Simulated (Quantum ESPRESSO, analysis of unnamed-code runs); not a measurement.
# Al2O3 (R-3c):H_O (+1), modes by finite differences (Quantum ESPRESSO)

Aim: the highest vibrational modes at H_O in Al2O3 (R-3c), charge +1, from forces under small displacements. Model: a cell of 80 host atoms with 1 O taken out and 1 H put in.

Method: Quantum ESPRESSO plane-wave DFT, PBE, GBRV 1.5 PBE potentials; relaxation and finite-displacement force constants of a defect supercell, in Quantum ESPRESSO 7.5.

## Step 1: Starting point

The cell holds 80 atoms: 32 Al, 47 O and 1 H. Cell: a = 10.377 Å, b = 10.377 Å, c = 10.377 Å, α = 55.3°, β = 55.3°, γ = 55.3°. It derives from Al2O3. Nearest the centre at fractional (0.625, 0.278, 0.472): H49 at 0.03 Å, Al41 at 1.87 Å, Al2 at 1.89 Å, Al53 at 1.98 Å, Al54 at 2.00 Å, O16 at 2.54 Å, O80 at 2.55 Å, O18 at 2.65 Å. The cell carries charge +1.

The host's cell was relaxed beforehand at this level; the supercell's shortest repeat is 9.6 Å, and it is sampled at the zone centre.

## Step 2: Relaxation

Harmonic modes want a structure without forces; the start is slightly displaced and has no symmetry.

Contents of pw.in:

```
&CONTROL
  calculation = 'relax'
  prefix = 'pwscf'
  outdir = './tmp'
  pseudo_dir = './pseudo'
  tprnfor = .true.
  disk_io = 'low'
  nstep = 90
  forc_conv_thr = 0.00047
  etot_conv_thr = 0.0001
/
&SYSTEM
  ibrav = 0
  nat = 80
  ntyp = 3
  ecutwfc = 45
  ecutrho = 360
  nbnd = 197
  occupations = 'smearing'
  smearing = 'fd'
  degauss = 0.00073499
  tot_charge = 1
  nosym = .true.
/
&ELECTRONS
  conv_thr = 8d-08
  electron_maxstep = 100
  mixing_beta = 0.5
/
&IONS
  ion_dynamics = 'bfgs'
/
ATOMIC_SPECIES
Al    26.9815 al_pbe_v1.uspp.F.UPF
O     15.9990 o_pbe_v1.2.uspp.F.UPF
H      1.0080 h_pbe_v1.4.uspp.F.UPF
CELL_PARAMETERS angstrom
   4.8160606224    2.7805539493    8.7613177564
  -4.8160606224    2.7805539493    8.7613177564
   0.0000000000   -5.5611078986    8.7613177564
ATOMIC_POSITIONS crystal
Al     0.3240134406    0.3240096092    0.3232057173
Al     0.4237390023    0.4265128207    0.4263522969
[... 4 atom lines left out ...]
O      0.0229158437    0.3757502682    0.2231807065
[... 3 atom lines left out ...]
Al     0.3205285259    0.3252942543    0.8242000360
[... 1 atom line left out ...]
Al     0.0743108255    0.0744121169    0.5719760027
Al     0.1760623957    0.1764103002    0.6759383925
[... 1 atom line left out ...]
O      0.4703443510    0.1282501383    0.7766098532
[... 1 atom line left out ...]
O      0.3735284690    0.2241766653    0.5282821993
[... 1 atom line left out ...]
O      0.2800339647    0.4717816028    0.6220276506
[... 4 atom lines left out ...]
O      0.2218215227    0.5294382685    0.3758923080
O      0.4724819772    0.6234218579    0.2784651368
[... 5 atom lines left out ...]
Al     0.4280671710    0.9247902406    0.9264432700
[... 5 atom lines left out ...]
O      0.3748350792    0.7201287025    0.5299006542
[... 2 atom lines left out ...]
Al     0.8234393623    0.3231612102    0.3248944696
Al     0.9221793799    0.4284015180    0.4283421991
[... 1 atom line left out ...]
Al     0.6769634658    0.1746065441    0.1780655677
O      0.7214479523    0.0272142612    0.3784764182
O      0.9739425852    0.1225393581    0.2780490926
O      0.5275883164    0.3749991512    0.2242933912
O      0.8736558081    0.2222596044    0.0277264075
H      0.6235936159    0.2786306533    0.4749279230
O      0.7787231902    0.4730289413    0.1232706812
[... 2 atom lines left out ...]
Al     0.5719710490    0.0762647284    0.5762941976
Al     0.6743000971    0.1763907058    0.6781886131
O      0.7226781299    0.0244692366    0.8774956292
[... 1 atom line left out ...]
O      0.5276854710    0.3746714055    0.7213551127
O      0.8751417940    0.2206382496    0.5289752959
[... 3 atom lines left out ...]
Al     0.9255070530    0.9264472434    0.4263856378
Al     0.5765617288    0.5728974010    0.0728940197
Al     0.6745223436    0.6762776311    0.1791275775
O      0.7236006912    0.5267647823    0.3755622702
[... 5 atom lines left out ...]
Al     0.8236969522    0.8237355898    0.8214512705
[... 1 atom line left out ...]
Al     0.5730601423    0.5738257154    0.5733389889
[... 3 atom lines left out ...]
O      0.5258456208    0.8758701355    0.7236187959
[... 2 atom lines left out ...]
O      0.7771076872    0.9712122377    0.6241978049
K_POINTS gamma
```

Started as:

```bash
$ OMP_NUM_THREADS=1 mpirun -n 4 pw.x -in pw.in > pw.out
```

Output:

```text
[shortened: banners, details of potentials and solvers, and blank lines are left out]
     gamma-point specific algorithms are used
     one sub-group per band group will be used
     scalapack distributed-memory algorithm (size of sub-group:  2*  2 procs)
     bravais-lattice index     =            0
     lattice parameter (alat)  =      19.6101  a.u.
     unit-cell volume          =    4750.5135 (a.u.)^3
     number of atoms/cell      =           80
     number of atomic types    =            3
     number of electrons       =       378.00
     number of Kohn-Sham states=          197
     kinetic-energy cutoff     =      45.0000  Ry
     charge density cutoff     =     360.0000  Ry
     scf convergence threshold =      8.0E-08
     mixing beta               =       0.5000
     number of iterations used =            8  plain     mixing
     energy convergence thresh.=      1.0E-04
     force convergence thresh. =      4.7E-04
     Exchange-correlation=  SLA  PW   PBX  PBC
                           (   1   4   3   4   0   0   0)
     nstep                     =           90
     crystal axes: (cart. coord. in units of alat)
               a(1) = (   0.464099   0.267948   0.844284 )
               a(2) = (  -0.464099   0.267948   0.844284 )
               a(3) = (   0.000000  -0.535896   0.844284 )
     PseudoPot. # 1 for Al read from file:
     al_pbe_v1.uspp.F.UPF
     Pseudo is Ultrasoft + core correction, Zval =  3.0
[...]
PseudoPot. # 2 for O  read from file:
     o_pbe_v1.2.uspp.F.UPF
     Pseudo is Ultrasoft + core correction, Zval =  6.0
[...]
PseudoPot. # 3 for H  read from file:
     h_pbe_v1.4.uspp.F.UPF
     Pseudo is Ultrasoft, Zval =  1.0
     atomic species   valence    mass     pseudopotential
     Al                3.00    26.98150     Al( 1.00)
     O                 6.00    15.99900     O ( 1.00)
     H                 1.00     1.00800     H ( 1.00)
     No symmetry found
     site n.     atom                  positions (alat units)
         1        Al     tau(   1) = (   0.0000018   0.0004318   0.8199929  )
         2        Al     tau(   2) = (  -0.0012873  -0.0006572   1.0778165  )
         3        Al     tau(   3) = (   0.0000869   0.0019372   0.1864647  )
         4        Al     tau(   4) = (  -0.0008969   0.0007081   0.4465527  )
[...]
number of k points=     1  Fermi-Dirac smearing, width (Ry)=  0.0007
                       cart. coord. in units 2pi/alat
        k(    1) = (   0.0000000   0.0000000   0.0000000), wk =   2.0000000
     Dense  grid:   273920 G-vectors     FFT dimensions: ( 120, 120, 120)
     Smooth grid:    96819 G-vectors     FFT dimensions: (  90,  90,  90)
     starting charge     378.9210, renormalised to     378.0000
     Self-consistent Calculation
     iteration #  1     ecut=    45.00 Ry     beta= 0.50
     total energy              =   -1739.41896520 Ry
     estimated scf accuracy    <      17.56228263 Ry
     iteration #  2     ecut=    45.00 Ry     beta= 0.50
     total energy              =   -1744.60358869 Ry
     estimated scf accuracy    <       1.83486448 Ry
     iteration #  3     ecut=    45.00 Ry     beta= 0.50
     total energy              =   -1744.72826191 Ry
     estimated scf accuracy    <       0.17787873 Ry
[...]
c_bands:  1 eigenvalues not converged
[...]
[... 69 further cycles ...]
[...]
estimated scf accuracy    <       0.00000013 Ry
     iteration #  4     ecut=    45.00 Ry     beta= 0.50
     total energy              =   -1744.85543701 Ry
     estimated scf accuracy    <       0.00000001 Ry
     iteration #  5     ecut=    45.00 Ry     beta= 0.50
     total energy              =   -1744.85543701 Ry
     estimated scf accuracy    <          1.2E-09 Ry
     iteration #  6     ecut=    45.00 Ry     beta= 0.50
     End of self-consistent calculation
          k = 0.0000 0.0000 0.0000 ( 12117 PWs)   bands (ev):
   -11.7552 -10.8690 -10.8006 -10.7670 -10.7019 -10.6785 -10.6644 -10.6612
   -10.6446 -10.6385 -10.6308 -10.5400 -10.0720 -10.0191  -9.9796  -9.8364
    -9.8292  -9.7887  -9.6795  -9.6448  -9.6378  -9.5647  -9.4335  -9.3996
    -9.3886  -9.3705  -9.3154  -9.3095  -9.2929  -9.2905  -9.2737  -9.2704
[...]
the Fermi energy is     9.2707 ev
!    total energy              =   -1744.85543701 Ry
     estimated scf accuracy    <          6.1E-11 Ry
     smearing contrib. (-TS)   =       0.00000000 Ry
     internal energy E=F+TS    =   -1744.85543701 Ry
     The total energy is F=E-TS. E is the sum of the following terms:
     one-electron contribution =    -338.18568675 Ry
     hartree contribution      =     441.74324938 Ry
     xc contribution           =    -491.18178553 Ry
     ewald contribution        =   -1357.23121411 Ry
     convergence has been achieved in   6 iterations
     Forces acting on atoms (cartesian axes, Ry/au):
     atom    1 type  1   force =    -0.00010216   -0.00001368   -0.00020413
     atom    2 type  1   force =     0.00002559    0.00020656    0.00016650
     atom    3 type  1   force =    -0.00030476   -0.00023534    0.00013609
     atom    4 type  1   force =    -0.00005042   -0.00000339    0.00009179
[...]
Total force =     0.002605     Total SCF correction =     0.000018
     Energy error            =      1.8E-05 Ry
     Gradient error          =      5.0E-04 Ry/Bohr
     number of scf cycles    =  13
     number of bfgs steps    =  12
     energy             old  =   -1744.8554186796 Ry
     energy             new  =   -1744.8554370110 Ry
     CASE: energy            _new < energy            _old
     new trust radius        =       0.0028891632 bohr
     new conv_thr            =       0.0000000008 Ry
ATOMIC_POSITIONS (crystal)
Al               0.3223881831        0.3232025197        0.3222741174
Al               0.4147139390        0.4334155674        0.4220858555
Al               0.0731643878        0.0748386492        0.0732488326
Al               0.1792461620        0.1754091913        0.1740227358
[...]
Self-consistent Calculation
     iteration #  1     ecut=    45.00 Ry     beta= 0.50
     total energy              =   -1744.85544549 Ry
     estimated scf accuracy    <       0.00000441 Ry
     iteration #  2     ecut=    45.00 Ry     beta= 0.50
     total energy              =   -1744.85544580 Ry
     estimated scf accuracy    <       0.00000045 Ry
     iteration #  3     ecut=    45.00 Ry     beta= 0.50
     total energy              =   -1744.85544587 Ry
     estimated scf accuracy    <       0.00000005 Ry
     iteration #  4     ecut=    45.00 Ry     beta= 0.50
     total energy              =   -1744.85544588 Ry
     estimated scf accuracy    <          6.9E-09 Ry
     iteration #  5     ecut=    45.00 Ry     beta= 0.50
     End of self-consistent calculation
          k = 0.0000 0.0000 0.0000 ( 12117 PWs)   bands (ev):
   -11.7552 -10.8687 -10.8005 -10.7670 -10.7018 -10.6786 -10.6647 -10.6612
   -10.6448 -10.6386 -10.6309 -10.5397 -10.0718 -10.0191  -9.9795  -9.8364
    -9.8294  -9.7888  -9.6792  -9.6448  -9.6379  -9.5647  -9.4331  -9.3996
    -9.3881  -9.3708  -9.3155  -9.3095  -9.2928  -9.2904  -9.2737  -9.2704
[...]
the Fermi energy is     9.2708 ev
!    total energy              =   -1744.85544588 Ry
     estimated scf accuracy    <          5.0E-10 Ry
     smearing contrib. (-TS)   =       0.00000000 Ry
     internal energy E=F+TS    =   -1744.85544588 Ry
     The total energy is F=E-TS. E is the sum of the following terms:
     one-electron contribution =    -338.18857656 Ry
     hartree contribution      =     441.74483439 Ry
     xc contribution           =    -491.18174863 Ry
     ewald contribution        =   -1357.22995507 Ry
     convergence has been achieved in   5 iterations
     Forces acting on atoms (cartesian axes, Ry/au):
     atom    1 type  1   force =    -0.00002011    0.00005484   -0.00009145
     atom    2 type  1   force =    -0.00003843    0.00012140    0.00008842
     atom    3 type  1   force =    -0.00017243   -0.00009340    0.00000835
     atom    4 type  1   force =    -0.00013290   -0.00004337    0.00010617
[...]
Total force =     0.001783     Total SCF correction =     0.000027
     Energy error            =      8.9E-06 Ry
     Gradient error          =      3.6E-04 Ry/Bohr
     bfgs converged in  14 scf cycles and  13 bfgs steps
     (criteria: energy <  1.0E-04 Ry, force <  4.7E-04 Ry/Bohr)
     End of BFGS Geometry Optimization
     Final energy             =   -1744.8554458785 Ry
Begin final coordinates
ATOMIC_POSITIONS (crystal)
Al               0.3223881831        0.3232025197        0.3222741174
Al               0.4147139390        0.4334155674        0.4220858555
Al               0.0731643878        0.0748386492        0.0732488326
Al               0.1792461620        0.1754091913        0.1740227358
[...]
End final coordinates
   JOB DONE.
```

Wall time 6.2 min (4 MPI ranks of Arm Neoverse V1, shared host); peak memory 1.6 GiB; 25 min of CPU time.

Relaxation path:

| step | energy less that of the first step (eV) |
| --- | --- |
| 0 | 0.0000 |
| 1 | -0.8175 |
| 2 | -0.9808 |
| 3 | -1.0404 |
| 4 | -1.0671 |
| 5 | -1.0814 |
| 6 | -1.0909 |
| 7 | -1.0961 |
| 8 | -1.0994 |
| 9 | -1.1015 |
| 10 | -1.1026 |
| 11 | -1.1031 |
| 12 | -1.1033 |
| 13 | -1.1034 |

The atoms that moved most (Å):

| atom | dx | dy | dz | length |
| --- | --- | --- | --- | --- |
| H49 | -0.053 | 0.118 | -0.021 | 0.131 |
| Al53 | 0.049 | -0.066 | -0.095 | 0.125 |
| Al41 | 0.027 | 0.089 | 0.069 | 0.116 |
| Al54 | 0.057 | -0.051 | 0.062 | 0.098 |
| Al2 | -0.077 | 0.018 | -0.056 | 0.097 |
| O80 | -0.060 | 0.023 | 0.029 | 0.070 |
| O7 | 0.044 | 0.029 | 0.044 | 0.069 |
| Al43 | 0.031 | -0.034 | 0.042 | 0.062 |

First to last step the energy falls by 1.103 eV; the largest move, 0.13 Å, is that of H49.

## Step 3: Displaced atoms

Forces at +u and −u give one row of force constants by a central difference; the threshold is tighter, since small differences of forces are read.

5 atoms, the light atom and those nearest to it (Al2, Al41, H49, Al53 and Al54) are moved by ±0.015 Å along x, y and z, one at a time: 30 runs. The first:

Contents of pw.in:

```
&CONTROL
  calculation = 'scf'
  prefix = 'pwscf'
  outdir = './tmp'
  pseudo_dir = './pseudo'
  tprnfor = .true.
  disk_io = 'low'
/
&SYSTEM
  ibrav = 0
  nat = 80
  ntyp = 3
  ecutwfc = 45
  ecutrho = 360
  nbnd = 197
  occupations = 'smearing'
  smearing = 'fd'
  degauss = 0.00073499
  tot_charge = 1
  nosym = .true.
/
&ELECTRONS
  conv_thr = 2d-09
  electron_maxstep = 100
  mixing_beta = 0.5
  startingpot = 'file'
  startingwfc = 'file'
/
ATOMIC_SPECIES
Al    26.9815 al_pbe_v1.uspp.F.UPF
O     15.9990 o_pbe_v1.2.uspp.F.UPF
H      1.0080 h_pbe_v1.4.uspp.F.UPF
CELL_PARAMETERS angstrom
   4.8160606224    2.7805539493    8.7613177564
  -4.8160606224    2.7805539493    8.7613177564
   0.0000000000   -5.5611078986    8.7613177564
ATOMIC_POSITIONS crystal
Al     0.3223881831    0.3232025197    0.3222741174
Al     0.4162712283    0.4318582780    0.4220858555
[... 38 atom lines left out ...]
Al     0.8342015099    0.3283301369    0.3168852423
[... 7 atom lines left out ...]
H      0.6243418423    0.2904097616    0.4600596128
[... 3 atom lines left out ...]
Al     0.5694426464    0.0636539618    0.5806287154
Al     0.6795203320    0.1697669143    0.6866460177
[... 25 atom lines left out ...]
O      0.7734289075    0.9799110438    0.6225114236
K_POINTS gamma
```

Output:

```text
[shortened: banners, details of potentials and solvers, and blank lines are left out]
[banner, memory and clock lines left out]
     gamma-point specific algorithms are used
     one sub-group per band group will be used
     bravais-lattice index     =            0
     lattice parameter (alat)  =      19.6101  a.u.
     unit-cell volume          =    4750.5135 (a.u.)^3
     number of atoms/cell      =           80
     number of atomic types    =            3
     number of electrons       =       378.00
     number of Kohn-Sham states=          197
     kinetic-energy cutoff     =      45.0000  Ry
     charge density cutoff     =     360.0000  Ry
     scf convergence threshold =      2.0E-09
     mixing beta               =       0.5000
     number of iterations used =            8  plain     mixing
     Exchange-correlation=  SLA  PW   PBX  PBC
                           (   1   4   3   4   0   0   0)
     crystal axes: (cart. coord. in units of alat)
[...]
The initial density is read from file :
     ./tmp/pwscf.save/charge-density
     Self-consistent Calculation
     iteration #  1     ecut=    45.00 Ry     beta= 0.50
     total energy              =   -1744.85517560 Ry
     estimated scf accuracy    <       0.00050670 Ry
     iteration #  2     ecut=    45.00 Ry     beta= 0.50
[...]
total energy              =   -1744.85531387 Ry
     estimated scf accuracy    <          4.7E-09 Ry
     iteration #  7     ecut=    45.00 Ry     beta= 0.50
[...]
k = 0.0000 0.0000 0.0000 ( 12117 PWs)   bands (ev):
   -11.7541 -10.8695 -10.8004 -10.7630 -10.7013 -10.6780 -10.6641 -10.6560
[...]
the Fermi energy is     9.2729 ev
!    total energy              =   -1744.85531387 Ry
     estimated scf accuracy    <          2.9E-10 Ry
[...]
convergence has been achieved in   7 iterations
     Forces acting on atoms (cartesian axes, Ry/au):
     atom    1 type  1   force =    -0.00164227    0.00012389   -0.00017327
[...]
Total force =     0.011715     Total SCF correction =     0.000033
```

Elapsed: 29 s, on 4 MPI ranks; peak memory 1.2 GiB; 1.9 min of CPU time.

Force on H49 when it is itself moved (eV/Å):

| move | Fx | Fy | Fz |
| --- | --- | --- | --- |
| −x | 0.0612 | 0.0086 | 0.0141 |
| +x | -0.0621 | 0.0076 | -0.0117 |
| −y | -0.0010 | 0.0689 | 0.0078 |
| +y | -0.0019 | -0.0529 | -0.0070 |
| −z | 0.0119 | 0.0155 | 0.0593 |
| +z | -0.0139 | 0.0008 | -0.0576 |

The 30 runs took 15 min together.

## Step 4: The modes

The force constants among the moved atoms are symmetrised, corrected on the diagonal by the sum over all atoms, weighted by the masses and diagonalised.

Frequencies (cm⁻¹): 335, 345, 374, 401, 413, 452, 456, 464, 467, 482, 496, 516, 905, 1050, 1166.

The highest, neighbours within 1.3 cm⁻¹ together:

| mode (cm⁻¹) | modes | mostly on | share |
| --- | --- | --- | --- |
| 1166 | 1 | H49 | 0.99 |
| 1050 | 1 | H49 | 0.99 |
| 905 | 1 | H49 | 0.99 |
| 516 | 1 | 4 Al atoms | 1.00 |
| 496 | 1 | 4 Al atoms | 1.00 |
| 482 | 1 | 4 Al atoms | 1.00 |
| 467 | 1 | 4 Al atoms | 0.99 |
| 464 | 1 | 4 Al atoms | 0.99 |

With one mass changed (modes that lie mostly on that atom and can be followed):

| atom | new mass (u) | mode (cm⁻¹) | with the new mass (cm⁻¹) | old over new |
| --- | --- | --- | --- | --- |
| H49 | 2.014 | 1166 | 829 | 1.407 |
| H49 | 2.014 | 1050 | 749 | 1.403 |
| H49 | 2.014 | 906 | 647 | 1.400 |

## Step 5: Results

* atoms displaced: 5
* highest modes: 1166, 1050, 905, 516 cm⁻¹
* highest mode lies on: H49, share 0.99

What this shows: The highest mode lies at 1166 cm⁻¹, with a share of 0.99 on H49. In the relaxed cell the nearest neighbours of H49 are Al2 at 1.93 Å, Al41 at 1.93 Å and Al54 at 2.19 Å. A mass of 2.01 u on H49 moves the 1166 cm⁻¹ mode to 829 cm⁻¹, a ratio of 1.407 against 1.414 for the atom alone on a fixed wall. The host's spectrum isn't part of this session; modes inside it are discrete here only because the other atoms are held. The runs told in this session's steps took 21 min of wall time together, on 4 MPI ranks. Limits: harmonic modes at zero temperature, one cell at the zone centre, and PBE's own bond lengths, which move frequencies by a few per cent; hydrogen in a bridge or a short hydrogen bond is strongly anharmonic, and modes on the outer displaced atoms depend on the cut.

[Logs are printed without paths, hosts, clocks, repeated set-up lines and the standing remarks that a program may print on its own settings, such as how far it seeks lower states.]

[Hosts, paths, dates, database ids (printed as entryN), source tags and the programs' standing remarks are cut or masked in the printed files.]
